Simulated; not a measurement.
## Charge state +1 of H_i (bond centre, by O) in Li3VO4 (Pmn2_1)

Aim: the structure, spin and electronic states of H_i (bond centre, by O) in Li3VO4 (Pmn2_1) with charge +1. The model is a cell of 64 host atoms with 1 H put in.

Main program and level: unnamed code; plane-wave PAW DFT, r2SCAN; relaxation and single points of a defect supercell at fixed charge in a uniform background.

## (1) Starting point

The cell holds 65 atoms: 24 Li, 8 V, 32 O and 1 H. Its edges and angles: a = 9.645 Å, b = 9.645 Å, c = 9.645 Å, α = 98.7°, β = 111.7°, γ = 118.6°. It derives from Li3VO4 (space group Pmn2_1). Nearest the centre at fractional (0.656, 0.585, 0.684): H65 at 0.00 Å, O52 at 0.85 Å, V32 at 0.86 Å, O61 at 2.14 Å, O56 at 2.17 Å, O47 at 2.18 Å, Li16 at 2.45 Å, Li10 at 2.45 Å. The cell carries charge +1.

The host's dielectric constants go in as inputs: (3.25, 3.13, 3.33) for the electrons alone, (6.65, 6.29, 7.70) with the ions, from a response run on this crystal (DFPT, PBEsol) at that run's own cell.

The cell's shortest repeat is 9.6 Å.

## (2) Relaxation, r2SCAN

Each atom starts 0.03 Å or so off its site in a random direction. Forces are taken at the zone centre alone. The cell holds 1 electron fewer than the neutral one, with a uniform background that keeps it neutral on the whole.

qp1.relax_smeared/input.yaml

```yaml
crystal:
  lattice:
    - [-6.2844869, 5.41217484, 4.92432157]
    - [6.2844869, -5.41217484, 4.92432157]
    - [6.2844869, 5.41217484, -4.92432157]
  atoms:
    - { symbol: Li, position: [0.33880378, 0.1286478, 0.4576723] }
    - { symbol: Li, position: [0.33880378, 0.6286478, 0.9576723] }
    - { symbol: Li, position: [0.83880378, 0.1286478, 0.9576723] }
    - { symbol: Li, position: [0.83880378, 0.6286478, 0.4576723] }
    - { symbol: Li, position: [0.42097551, 0.38113148, 0.2923277] }
    - { symbol: Li, position: [0.42097551, 0.88113148, 0.7923277] }
    - { symbol: Li, position: [0.92097551, 0.38113148, 0.7923277] }
    - { symbol: Li, position: [0.92097551, 0.88113148, 0.2923277] }
    - { symbol: Li, position: [0.42097551, 0.1286478, 0.03984402] }
    - { symbol: Li, position: [0.42097551, 0.6286478, 0.53984402] }
    - { symbol: Li, position: [0.92097551, 0.1286478, 0.53984402] }
    - { symbol: Li, position: [0.92097551, 0.6286478, 0.03984402] }
    - { symbol: Li, position: [0.33880378, 0.38113148, 0.71015598] }
    - { symbol: Li, position: [0.33880378, 0.88113148, 0.21015598] }
    - { symbol: Li, position: [0.83880378, 0.38113148, 0.21015598] }
    - { symbol: Li, position: [0.83880378, 0.88113148, 0.71015598] }
    - { symbol: Li, position: [0.08879909, 0.25507527, 0.33372382] }
    - { symbol: Li, position: [0.08879909, 0.75507527, 0.83372382] }
    - { symbol: Li, position: [0.58879909, 0.25507527, 0.83372382] }
    - { symbol: Li, position: [0.58879909, 0.75507527, 0.33372382] }
    - { symbol: Li, position: [0.17135144, 0.25507527, 0.91627618] }
    - { symbol: Li, position: [0.17135144, 0.75507527, 0.41627618] }
    - { symbol: Li, position: [0.67135144, 0.25507527, 0.41627618] }
    - { symbol: Li, position: [0.67135144, 0.75507527, 0.91627618] }
    - { symbol: V, position: [0.08542571, 0.00055378, 0.08487193] }
    - { symbol: V, position: [0.08542571, 0.50055378, 0.58487193] }
    - { symbol: V, position: [0.58542571, 0.00055378, 0.58487193] }
    - { symbol: V, position: [0.58542571, 0.50055378, 0.08487193] }
    - { symbol: V, position: [0.16568185, 0.00055378, 0.66512807] }
    - { symbol: V, position: [0.16568185, 0.50055378, 0.16512807] }
    - { symbol: V, position: [0.66568185, 0.00055378, 0.16512807] }
    - { symbol: V, position: [0.66568185, 0.50055378, 0.66512807] }
    - { symbol: O, position: [0.215324, 0.16780963, 0.27225505] }
    - { symbol: O, position: [0.215324, 0.66780963, 0.77225505] }
    - { symbol: O, position: [0.715324, 0.16780963, 0.77225505] }
    - { symbol: O, position: [0.715324, 0.66780963, 0.27225505] }
    - { symbol: O, position: [0.41329256, 0.32699983, 0.08629273] }
    - { symbol: O, position: [0.41329256, 0.82699983, 0.58629273] }
    - { symbol: O, position: [0.91329256, 0.32699983, 0.58629273] }
    - { symbol: O, position: [0.91329256, 0.82699983, 0.08629273] }
    - { symbol: O, position: [0.215324, 0.44306896, 0.54751438] }
    - { symbol: O, position: [0.215324, 0.94306896, 0.04751438] }
    - { symbol: O, position: [0.715324, 0.44306896, 0.04751438] }
    - { symbol: O, position: [0.715324, 0.94306896, 0.54751438] }
    - { symbol: O, position: [0.14555458, 0.44306896, 0.97774495] }
    - { symbol: O, position: [0.14555458, 0.94306896, 0.47774495] }
    - { symbol: O, position: [0.64555458, 0.44306896, 0.47774495] }
    - { symbol: O, position: [0.64555458, 0.94306896, 0.97774495] }
    - { symbol: O, position: [0.14555458, 0.16780963, 0.70248562] }
    - { symbol: O, position: [0.14555458, 0.66780963, 0.20248562] }
    - { symbol: O, position: [0.64555458, 0.16780963, 0.20248562] }
    - { symbol: O, position: [0.64555458, 0.66780963, 0.70248562] }
    - { symbol: O, position: [0.37026709, 0.05461125, 0.81565584] }
    - { symbol: O, position: [0.37026709, 0.55461125, 0.31565584] }
    - { symbol: O, position: [0.87026709, 0.05461125, 0.31565584] }
    - { symbol: O, position: [0.87026709, 0.55461125, 0.81565584] }
    - { symbol: O, position: [0.4889554, 0.05461125, 0.43434416] }
    - { symbol: O, position: [0.4889554, 0.55461125, 0.93434416] }
    - { symbol: O, position: [0.9889554, 0.05461125, 0.93434416] }
    - { symbol: O, position: [0.9889554, 0.55461125, 0.43434416] }
    - { symbol: O, position: [0.4907071, 0.32699983, 0.66370727] }
    - { symbol: O, position: [0.4907071, 0.82699983, 0.16370727] }
    - { symbol: O, position: [0.9907071, 0.32699983, 0.16370727] }
    - { symbol: O, position: [0.9907071, 0.82699983, 0.66370727] }
  supercell: [1, 1, 1]
  defects:
    - { interstitial: { symbol: H, position: [0.655632, 0.584557, 0.684134] } }
total_charge: 1
basis:
  ecutwfc: 500
  xc_grid: 2
hamiltonian:
  xc: r2scan
kpoints:
  mp_grid: { grid: [1, 1, 1] }
scf:
  occupations: { method: fermi_dirac, width: 0.01 }
  max_iter: 100
output:
  forces: true
  charged_corrections: { epsilon: [3.25, 3.13, 3.33], static_epsilon: [6.65, 6.29, 7.7] }
relax:
  f_tol: 0.01
  max_steps: 80
  random_displacement: { amplitude: 0.03, seed: 7 }
checkpoint:
  write: "../qp1.relax_smeared.run"
  compress: false
  write_wavefunctions: true
  write_every: 100000
```

On the command line:

```bash
$ dft run input.yaml --threads 4 --pin off --max-ram 7536MiB --backend cpu --events-out ev --progress --plain --runs-dir out
```

Numbers of over 12 decimals in the logs are rounded to 6 here.

The log of the run:

```text
[... repeated set-up lines and file paths are left out, and long positions are rounded to six places ...]
Engine: dft, x86_64-unknown-linux-gnu
Pseudopotentials: kind: paw
Pseudopotential: Li, paw, valence charge 3, recommended cutoff 500 eV (meta_gga), Li.paw
Pseudopotential: V, paw, valence charge 13, recommended cutoff 500 eV (meta_gga), V.paw
Pseudopotential: O, paw, valence charge 6, recommended cutoff 500 eV (meta_gga), O.paw
Pseudopotential: H, paw, valence charge 1, recommended cutoff 500 eV (meta_gga), H.paw
Functional definition: r2SCAN
  parameter k0 = 0.174
  parameter k1 = 0.065
  parameter a1 = 4.9479
  exchange = r2scan_x(k0 = k0, k1 = k1, a1 = a1)
  correlation = r2scan_c
Crystal: 65 atoms, lattice volume = 669.959 Å³
Basis set: ecut = 500 eV, 16981 PW (Γ), exchange–correlation on 144×144×144 points (8 copies of the dense FFT grid, shifted against one another)
Bands: 249, of which v1, the nominal top of the filled ones, is band 184 counted from 1 (183 counted from 0)
Symmetry: 1 space group operations
k-points: 1
Non-local potential: Li, projectors of the file, l = 0: 3, l = 1: 2, l = 2: 1
Non-local potential: V, projectors of the file, l = 0: 3, l = 1: 2, l = 2: 3, l = 3: 1
Non-local potential: O, projectors of the file, l = 0: 2, l = 1: 2, l = 2: 1
Non-local potential: H, projectors of the file, l = 0: 2, l = 1: 1
PAW form: soft (Blöchl's): semilocal exchange-correlation on the pseudo side does not see the compensation charge
PAW frozen core: V, regenerated for the run's functional (the file was generated under x = pbe(κ = 0.804, μ = 0.219515), c = pbe(β = 0.066725))
PAW frozen core: O, regenerated for the run's functional (the file was generated under x = pbe(κ = 0.804, μ = 0.219515), c = pbe(β = 0.066725))
PAW one-centre angular grid: Li, 302 points (default); XC on 327 of its mesh's 2665 points in the sphere
PAW one-centre angular grid: V, 590 points (default); XC on 160 Gauss nodes
PAW one-centre angular grid: O, 302 points (default); XC on 160 Gauss nodes
PAW one-centre angular grid: H, 302 points (default); XC on 160 Gauss nodes
Initial density: superposition of atomic densities (neutral atoms scaled as one to the charged cell's electrons: chi_scale 0, normalization atom), corrected by the library's trained network
Initial wavefunctions: pseudopotential atomic-orbital guess
Functional: x = r2scan, c = r2scan; τ floored in thin density (d = 2e-4 eV/Å³)
SCF iter   1: F=—  HF=-46536.927800 eV  |F-HF|=—  |Δ(HF+E_count)|=         —  Δρ=2.26e-2  dr2=4.06e0  dr2_τ=3.30e0  ethr=1.77e-3  ⟨swp⟩=6.0  Hψ=1023  notcnv=0  defer=1
preconditioner: auto → Resta (q_TF=auto, 2.469 Å⁻¹)  ε∞=4.1  [insulator: Δε(μ)=3.546 eV  Ē_g=12.973 eV  σ=0.010 eV  W_gap=1.00  n_scr=170 (ndim 8)  ℏωp=23.0 eV  f_vac=0.044  D(μ)=0.00/eV (n_scr^D=0)  ε∞_Penn≈4.1]
SCF iter   2: F=—  HF=-46537.691251 eV  |F-HF|=—  |Δ(HF+E_count)|=   7.63e-1  Δρ=1.89e-2  dr2=3.03e0  dr2_τ=2.73e-1  ethr=1.10e-3  ⟨swp⟩=3.0  Hψ=422  notcnv=0  defer=60
SCF iter   3: F=—  HF=-46537.340822 eV  |F-HF|=—  |Δ(HF+E_count)|=   3.50e-1  Δρ=6.76e-3  dr2=5.06e-1  dr2_τ=1.27e-2  ethr=8.22e-4  ⟨swp⟩=2.0  Hψ=292  notcnv=0  defer=60
SCF iter   4: F=—  HF=-46537.206704 eV  |F-HF|=—  |Δ(HF+E_count)|=   1.34e-1  Δρ=4.01e-3  dr2=1.95e-1  dr2_τ=1.04e-2  ethr=1.37e-4  ⟨swp⟩=4.0  Hψ=381  notcnv=0  defer=60
SCF iter   5: F=—  HF=-46537.176290 eV  |F-HF|=—  |Δ(HF+E_count)|=   3.04e-2  Δρ=3.40e-3  dr2=1.02e-1  dr2_τ=6.94e-3  ethr=5.30e-5  ⟨swp⟩=3.0  Hψ=477  notcnv=0  defer=58
SCF iter   6: F=—  HF=-46537.162995 eV  |F-HF|=—  |Δ(HF+E_count)|=   1.33e-2  Δρ=9.58e-4  dr2=7.80e-3  dr2_τ=7.17e-4  ethr=2.76e-5  ⟨swp⟩=3.0  Hψ=379  notcnv=0  defer=58
SCF iter   7: F=—  HF=-46537.162763 eV  |F-HF|=—  |Δ(HF+E_count)|=   2.32e-4  Δρ=5.85e-4  dr2=2.28e-3  dr2_τ=1.76e-4  ethr=2.12e-6  ⟨swp⟩=2.0  Hψ=326  notcnv=0  defer=58
SCF iter   8: F=—  HF=-46537.162973 eV  |F-HF|=—  |Δ(HF+E_count)|=   2.11e-4  Δρ=4.00e-4  dr2=1.13e-3  dr2_τ=1.02e-4  ethr=6.20e-7  ⟨swp⟩=2.0  Hψ=405  notcnv=0  defer=58
SCF iter   9: F=—  HF=-46537.162928 eV  |F-HF|=—  |Δ(HF+E_count)|=   4.55e-5  Δρ=1.01e-4  dr2=5.10e-5  dr2_τ=6.37e-6  ethr=3.06e-7  ⟨swp⟩=2.0  Hψ=326  notcnv=0  defer=58
SCF iter  10: F=—  HF=-46537.162951 eV  |F-HF|=—  |Δ(HF+E_count)|=   2.28e-5  Δρ=5.94e-5  dr2=2.28e-5  dr2_τ=2.59e-6  ethr=1.39e-8  ⟨swp⟩=2.0  Hψ=357  notcnv=0  defer=58
SCF iter  11: F=—  HF=-46537.162953 eV  |F-HF|=—  |Δ(HF+E_count)|=   2.27e-6  Δρ=4.10e-5  dr2=1.14e-5  dr2_τ=1.28e-6  ethr=6.20e-9  ⟨swp⟩=2.0  Hψ=309  notcnv=0  defer=58
SCF iter  12: F=-46537.162952 eV  HF=-46537.162953 eV  |F-HF|=8.32e-7  |Δ(HF+E_count)|=   1.30e-7  Δρ=1.73e-5  dr2=1.97e-6  dr2_τ=1.71e-7  ethr=6.79e-10  ⟨swp⟩=3.0  Hψ=694  notcnv=0
SCF 1 converged in 12 iterations: F = -46537.162952 eV  dr2 = 1.97e-6
  greatest PAW one-centre occupation: 1.012 electrons in one spin orbital (limit 2), on the V atom at site 31 (counted from 0), in its partial waves of l = 1
relax step   1: F+E_penalty+E_count = -46537.16295211 eV  Δ(F+E_penalty+E_count) = +0.000e0 eV  max|allowed force component| = 5.703e1 eV/Å  Δτ_max = 0.0000 Å  (12 SCF iters, dr2 threshold 2.50e-6 eV, accepted)
[... the SCF cycles and remarks between the steps are left out from here to the last step ...]
relax step   2: F+E_penalty+E_count = -46547.74693743 eV  Δ(F+E_penalty+E_count) = -1.058e1 eV  max|allowed force component| = 1.720e1 eV/Å  Δτ_max = 0.1819 Å  (8 SCF iters, dr2 threshold 1.00e-4 eV, accepted)
relax step   3: F+E_penalty+E_count = -46550.61930577 eV  Δ(F+E_penalty+E_count) = -2.872e0 eV  max|allowed force component| = 7.553e0 eV/Å  Δτ_max = 0.1505 Å  (8 SCF iters, dr2 threshold 1.00e-4 eV, accepted)
relax step   4: F+E_penalty+E_count = -46552.10040693 eV  Δ(F+E_penalty+E_count) = -1.481e0 eV  max|allowed force component| = 2.050e0 eV/Å  Δτ_max = 0.1960 Å  (8 SCF iters, dr2 threshold 1.00e-4 eV, accepted)
relax step   5: F+E_penalty+E_count = -46552.57226321 eV  Δ(F+E_penalty+E_count) = -4.719e-1 eV  max|allowed force component| = 1.680e0 eV/Å  Δτ_max = 0.2000 Å  (7 SCF iters, dr2 threshold 1.00e-4 eV, accepted)
relax step   6: F+E_penalty+E_count = -46552.94966834 eV  Δ(F+E_penalty+E_count) = -3.774e-1 eV  max|allowed force component| = 2.937e0 eV/Å  Δτ_max = 0.1963 Å  (7 SCF iters, dr2 threshold 1.00e-4 eV, accepted)
relax step   7: F+E_penalty+E_count = -46553.41474644 eV  Δ(F+E_penalty+E_count) = -4.651e-1 eV  max|allowed force component| = 4.590e0 eV/Å  Δτ_max = 0.1953 Å  (7 SCF iters, dr2 threshold 1.00e-4 eV, accepted)
relax step   8: F+E_penalty+E_count = -46554.30125358 eV  Δ(F+E_penalty+E_count) = -8.865e-1 eV  max|allowed force component| = 5.030e0 eV/Å  Δτ_max = 0.1952 Å  (8 SCF iters, dr2 threshold 1.00e-4 eV, accepted)
relax step   9: F+E_penalty+E_count = -46555.01302535 eV  Δ(F+E_penalty+E_count) = -7.118e-1 eV  max|allowed force component| = 2.867e0 eV/Å  Δτ_max = 0.1947 Å  (8 SCF iters, dr2 threshold 1.00e-4 eV, accepted)
relax step  10: F+E_penalty+E_count = -46555.40526998 eV  Δ(F+E_penalty+E_count) = -3.922e-1 eV  max|allowed force component| = 1.314e0 eV/Å  Δτ_max = 0.1981 Å  (8 SCF iters, dr2 threshold 1.00e-4 eV, accepted)
relax step  11: F+E_penalty+E_count = -46555.59496182 eV  Δ(F+E_penalty+E_count) = -1.897e-1 eV  max|allowed force component| = 5.397e-1 eV/Å  Δτ_max = 0.2000 Å  (8 SCF iters, dr2 threshold 1.00e-4 eV, accepted)
relax step  12: F+E_penalty+E_count = -46555.67717148 eV  Δ(F+E_penalty+E_count) = -8.221e-2 eV  max|allowed force component| = 3.058e-1 eV/Å  Δτ_max = 0.1628 Å  (8 SCF iters, dr2 threshold 4.91e-5 eV, accepted)
relax step  13: F+E_penalty+E_count = -46555.70645391 eV  Δ(F+E_penalty+E_count) = -2.928e-2 eV  max|allowed force component| = 6.275e-1 eV/Å  Δτ_max = 0.1951 Å  (8 SCF iters, dr2 threshold 1.58e-5 eV, accepted)
relax step  14: F+E_penalty+E_count = -46555.72950882 eV  Δ(F+E_penalty+E_count) = -2.305e-2 eV  max|allowed force component| = 2.306e-1 eV/Å  Δτ_max = 0.0576 Å  (5 SCF iters, dr2 threshold 1.00e-4 eV, accepted)
relax step  15: F+E_penalty+E_count = -46555.73453562 eV  Δ(F+E_penalty+E_count) = -5.027e-3 eV  max|allowed force component| = 2.178e-1 eV/Å  Δτ_max = 0.1361 Å  (8 SCF iters, dr2 threshold 7.18e-6 eV, accepted)
relax step  16: F+E_penalty+E_count = -46555.72208922 eV  Δ(F+E_penalty+E_count) = +1.245e-2 eV  max|allowed force component| = 3.267e-1 eV/Å  Δτ_max = 0.0775 Å  (8 SCF iters, dr2 threshold 6.40e-6 eV, rejected (line search))
relax step  17: F+E_penalty+E_count = -46555.74008295 eV  Δ(F+E_penalty+E_count) = -5.547e-3 eV  max|allowed force component| = 4.300e-2 eV/Å  Δτ_max = 0.0376 Å  (10 SCF iters, accepted)
relax step  18: F+E_penalty+E_count = -46555.74024207 eV  Δ(F+E_penalty+E_count) = -1.591e-4 eV  max|allowed force component| = 8.028e-3 eV/Å  Δτ_max = 0.0043 Å  (8 SCF iters, dr2 threshold 1.16e-7 eV, accepted)
iter 1 solved again at ethr=3.72e-12 eV; its pass at ethr=3.10e-3 eV (dr2=1.37e-8 eV) is discarded
SCF iter   1: F=—  HF=-46555.740242 eV  |F-HF|=—  |Δ(HF+E_count)|=         —  Δρ=1.61e-6  dr2=1.37e-8  dr2_τ=1.31e-9  ethr=3.72e-12  ⟨swp⟩=2.0  Hψ=866  notcnv=0  defer=59
SCF iter   2: F=-46555.740242 eV  HF=-46555.740242 eV  |F-HF|=2.42e-9  |Δ(HF+E_count)|=   4.87e-9  Δρ=9.84e-7  dr2=6.17e-9  dr2_τ=4.00e-10  ethr=3.72e-12  ⟨swp⟩=3.0  Hψ=438  notcnv=0
SCF 19 converged in 2 iterations: F = -46555.740242 eV  dr2 = 6.17e-9
relax step  19: F+E_penalty+E_count = -46555.74024207 eV  Δ(F+E_penalty+E_count) = -1.615e-9 eV  max|allowed force component| = 8.025e-3 eV/Å  Δτ_max = 0.0000 Å  (2 SCF iters, accepted)
NSCF: frozen V_eff on 1 k-points
the band table was solved once a step of the walk had ended and its energy, with any forces and stress, was formed, with the checks that follow a solve (953 applications of the Hamiltonian). They found nothing against the state; [...]
iter 1 solved again at ethr=1.67e-12 eV; its pass at ethr=3.10e-3 eV (dr2=6.16e-9 eV) is discarded
SCF iter   1: F=—  HF=-46555.740242 eV  |F-HF|=—  |Δ(HF+E_count)|=         —  Δρ=9.85e-7  dr2=6.15e-9  dr2_τ=4.01e-10  ethr=1.67e-12  ⟨swp⟩=3.0  Hψ=873  notcnv=0
SCF iter   2: F=-46555.740242 eV  HF=-46555.740242 eV  |F-HF|=9.31e-10  |Δ(HF+E_count)|=   2.02e-9  Δρ=6.25e-7  dr2=2.97e-9  dr2_τ=1.48e-10  ethr=1.67e-12  ⟨swp⟩=2.0  Hψ=437  notcnv=0
SCF 20 converged in 2 iterations: F = -46555.740242 eV  dr2 = 2.97e-9
NSCF: frozen V_eff on 1 k-points
the band table was solved once a step of the walk had ended and its energy, with any forces and stress, was formed, with the checks that follow a solve (742 applications of the Hamiltonian). They found nothing against the state; [...]
SCF converged after 2 iterations
Free energy (F): -46555.740242 eV
Harris-Foulkes:  -46555.740242 eV  (|F-HF|=9.31e-10)
Internal energy: -46555.740242 eV  (E = F + TS)
E sigma→0 (E₀):  -46555.740242 eV
Fermi energy:    4.692713 eV
--- Per-component energies (eV) ---
  E_band       = -5329.840122
  E_kinetic    = 8897.644529
  E_local      = -29127.556070  (includes V_loc(G=0)·N_el)
  E_nonlocal   = 309.079657
  E_hartree    = 11330.081609
  E_xc         = -3635.934231
  E_vxc        = -5262.476153  (∫ρ·V_xc dr)
  E_paw        = -14587.668000  (= ΣΔE_a)
  E_vpaw       = -3158.411752  (= ΣTr[D̂ρ^β])
  E_aug_tail   = 0.032322  (compensation charges beyond the density's cutoff)
  E_vtau       = 351.684143  (kinetic-family band-sum trace: ∫τ·v_τ [+ j·A + Jᵃ·Aᵃ] dr)
  E_ewald      = -19738.271702
  E_core_change = -3.148357  (= ΣΔE_core)
  E_smearing   = -0.000000  (= −TS)
  E_closure    = -0.000000  (closes the sum)
  E_deformation_potential = 15.076523  (in the stress; not in F)
  Σ components = -46555.740242   (vs F -46555.740242, Δ=0.00e0)
--- Forces (eV/Å), atoms counted from 1 ---
  atom   1  Li     0.00195132    -0.00056003     0.00203834
  atom   2  Li     0.00034388     0.00036779     0.00084490
  [... 7 atoms left out ...]
  atom  10  Li    -0.00110762     0.00241438    -0.00202947
  [... 2 atoms left out ...]
  atom  13  Li    -0.00384537     0.00378869     0.00270048
  [... 2 atoms left out ...]
  atom  16  Li    -0.00017394     0.00037630     0.00036624
  [... 7 atoms left out ...]
  atom  24  Li    -0.00176427     0.00091880    -0.00197009
  [... 7 atoms left out ...]
  atom  32  V     -0.00079767     0.00331130    -0.00783931
  [... 14 atoms left out ...]
  atom  47  O     -0.00362095     0.00127420    -0.00172098
  [... 4 atoms left out ...]
  atom  52  O     -0.00427009    -0.00006859    -0.00321969
  [... 3 atoms left out ...]
  atom  56  O     -0.00378751     0.00278570    -0.00035832
  [... 4 atoms left out ...]
  atom  61  O     -0.00374590     0.00013799     0.00300613
  [... 3 atoms left out ...]
  atom  65  H      0.00159957    -0.00134807     0.00635067
  max |Σ_I F_I| component: 1.48e-3 eV/Å
--- Charged-cell corrections in eV (Makov–Payne, q = +1.000 e, ε = [6.650, 6.290, 7.700]) ---
  F (periodic)     = -46555.740242  (uncorrected; the corrections below are reported, never added to it)
  E_corr1          = +0.345743  (monopole, q²α_M/2ε̄L, of the cell on which ε is isotropic)
  F Makov-Payne    = -46555.394499  (F + E_corr1; no measured alignment; for a localised charge, not one spread in a band: unchecked)
  no potential alignment in this run, which stands beside a crystal: run the host's input off dft write-host-input, and read the two finished runs by dft place-levels (neither reads a slab, a wire or a sheet, whose cell leaves a vacuum)
--- Band table (eV) ---
  k-point 0: bands = ["-63.4638", "-62.8976", "-62.8449", "-62.7508", [... 241 left out ...] "14.4775", "14.5300", "14.6730", "14.7245"]
--- Relaxed structure (19 steps of the walk, 18 accepted, 0 SCFs on fresh bases) ---
  F+E_penalty+E_count = -46555.74024207 eV   max|allowed force component| = 8.025e-3 eV/Å
  atoms:
    - { symbol: Li, position: [0.337058, 0.120563, 0.455032] }
    - { symbol: Li, position: [0.338588, 0.626616, 0.958458] }
    [... 7 atoms left out ...]
    - { symbol: Li, position: [0.387370, 0.610455, 0.526840] }
    [... 2 atoms left out ...]
    - { symbol: Li, position: [0.326832, 0.370914, 0.711531] }
    [... 2 atoms left out ...]
    - { symbol: Li, position: [0.924427, 0.971327, 0.724711] }
    [... 7 atoms left out ...]
    - { symbol: Li, position: [0.668006, 0.755299, 0.920347] }
    [... 7 atoms left out ...]
    - { symbol: V, position: [0.662781, 0.494929, 0.662101] }
    [... 14 atoms left out ...]
    - { symbol: O, position: [0.645274, 0.439880, 0.479670] }
    [... 4 atoms left out ...]
    - { symbol: O, position: [0.629560, 0.668613, 0.693165] }
    [... 3 atoms left out ...]
    - { symbol: O, position: [0.864324, 0.551500, 0.812356] }
    [... 4 atoms left out ...]
    - { symbol: O, position: [0.490980, 0.326992, 0.663409] }
    [... 3 atoms left out ...]
    - { symbol: H, position: [0.672828, 0.750393, 0.644743] }
```

Wall time 2 min (4 threads of Intel Xeon Platinum 8488C (Sapphire Rapids), shared host); peak memory 1.3 GiB; 7 min of CPU time.

[end of part 1 of 2]

[Logs are printed without paths, hosts, clocks, repeated set-up lines and the standing remarks that a program may print on its own settings, such as how far it seeks lower states.]

[Hosts, paths, dates, database ids (printed as entryN), source tags and the programs' standing remarks are cut or masked in the printed files.]

[A defect's name tells the site on which it was built; relaxed atoms can leave that site.]

[For some hosts the program warned that the k-mesh of the response run may be too coarse for force constants and the static dielectric constant; such warnings are not shown here.]
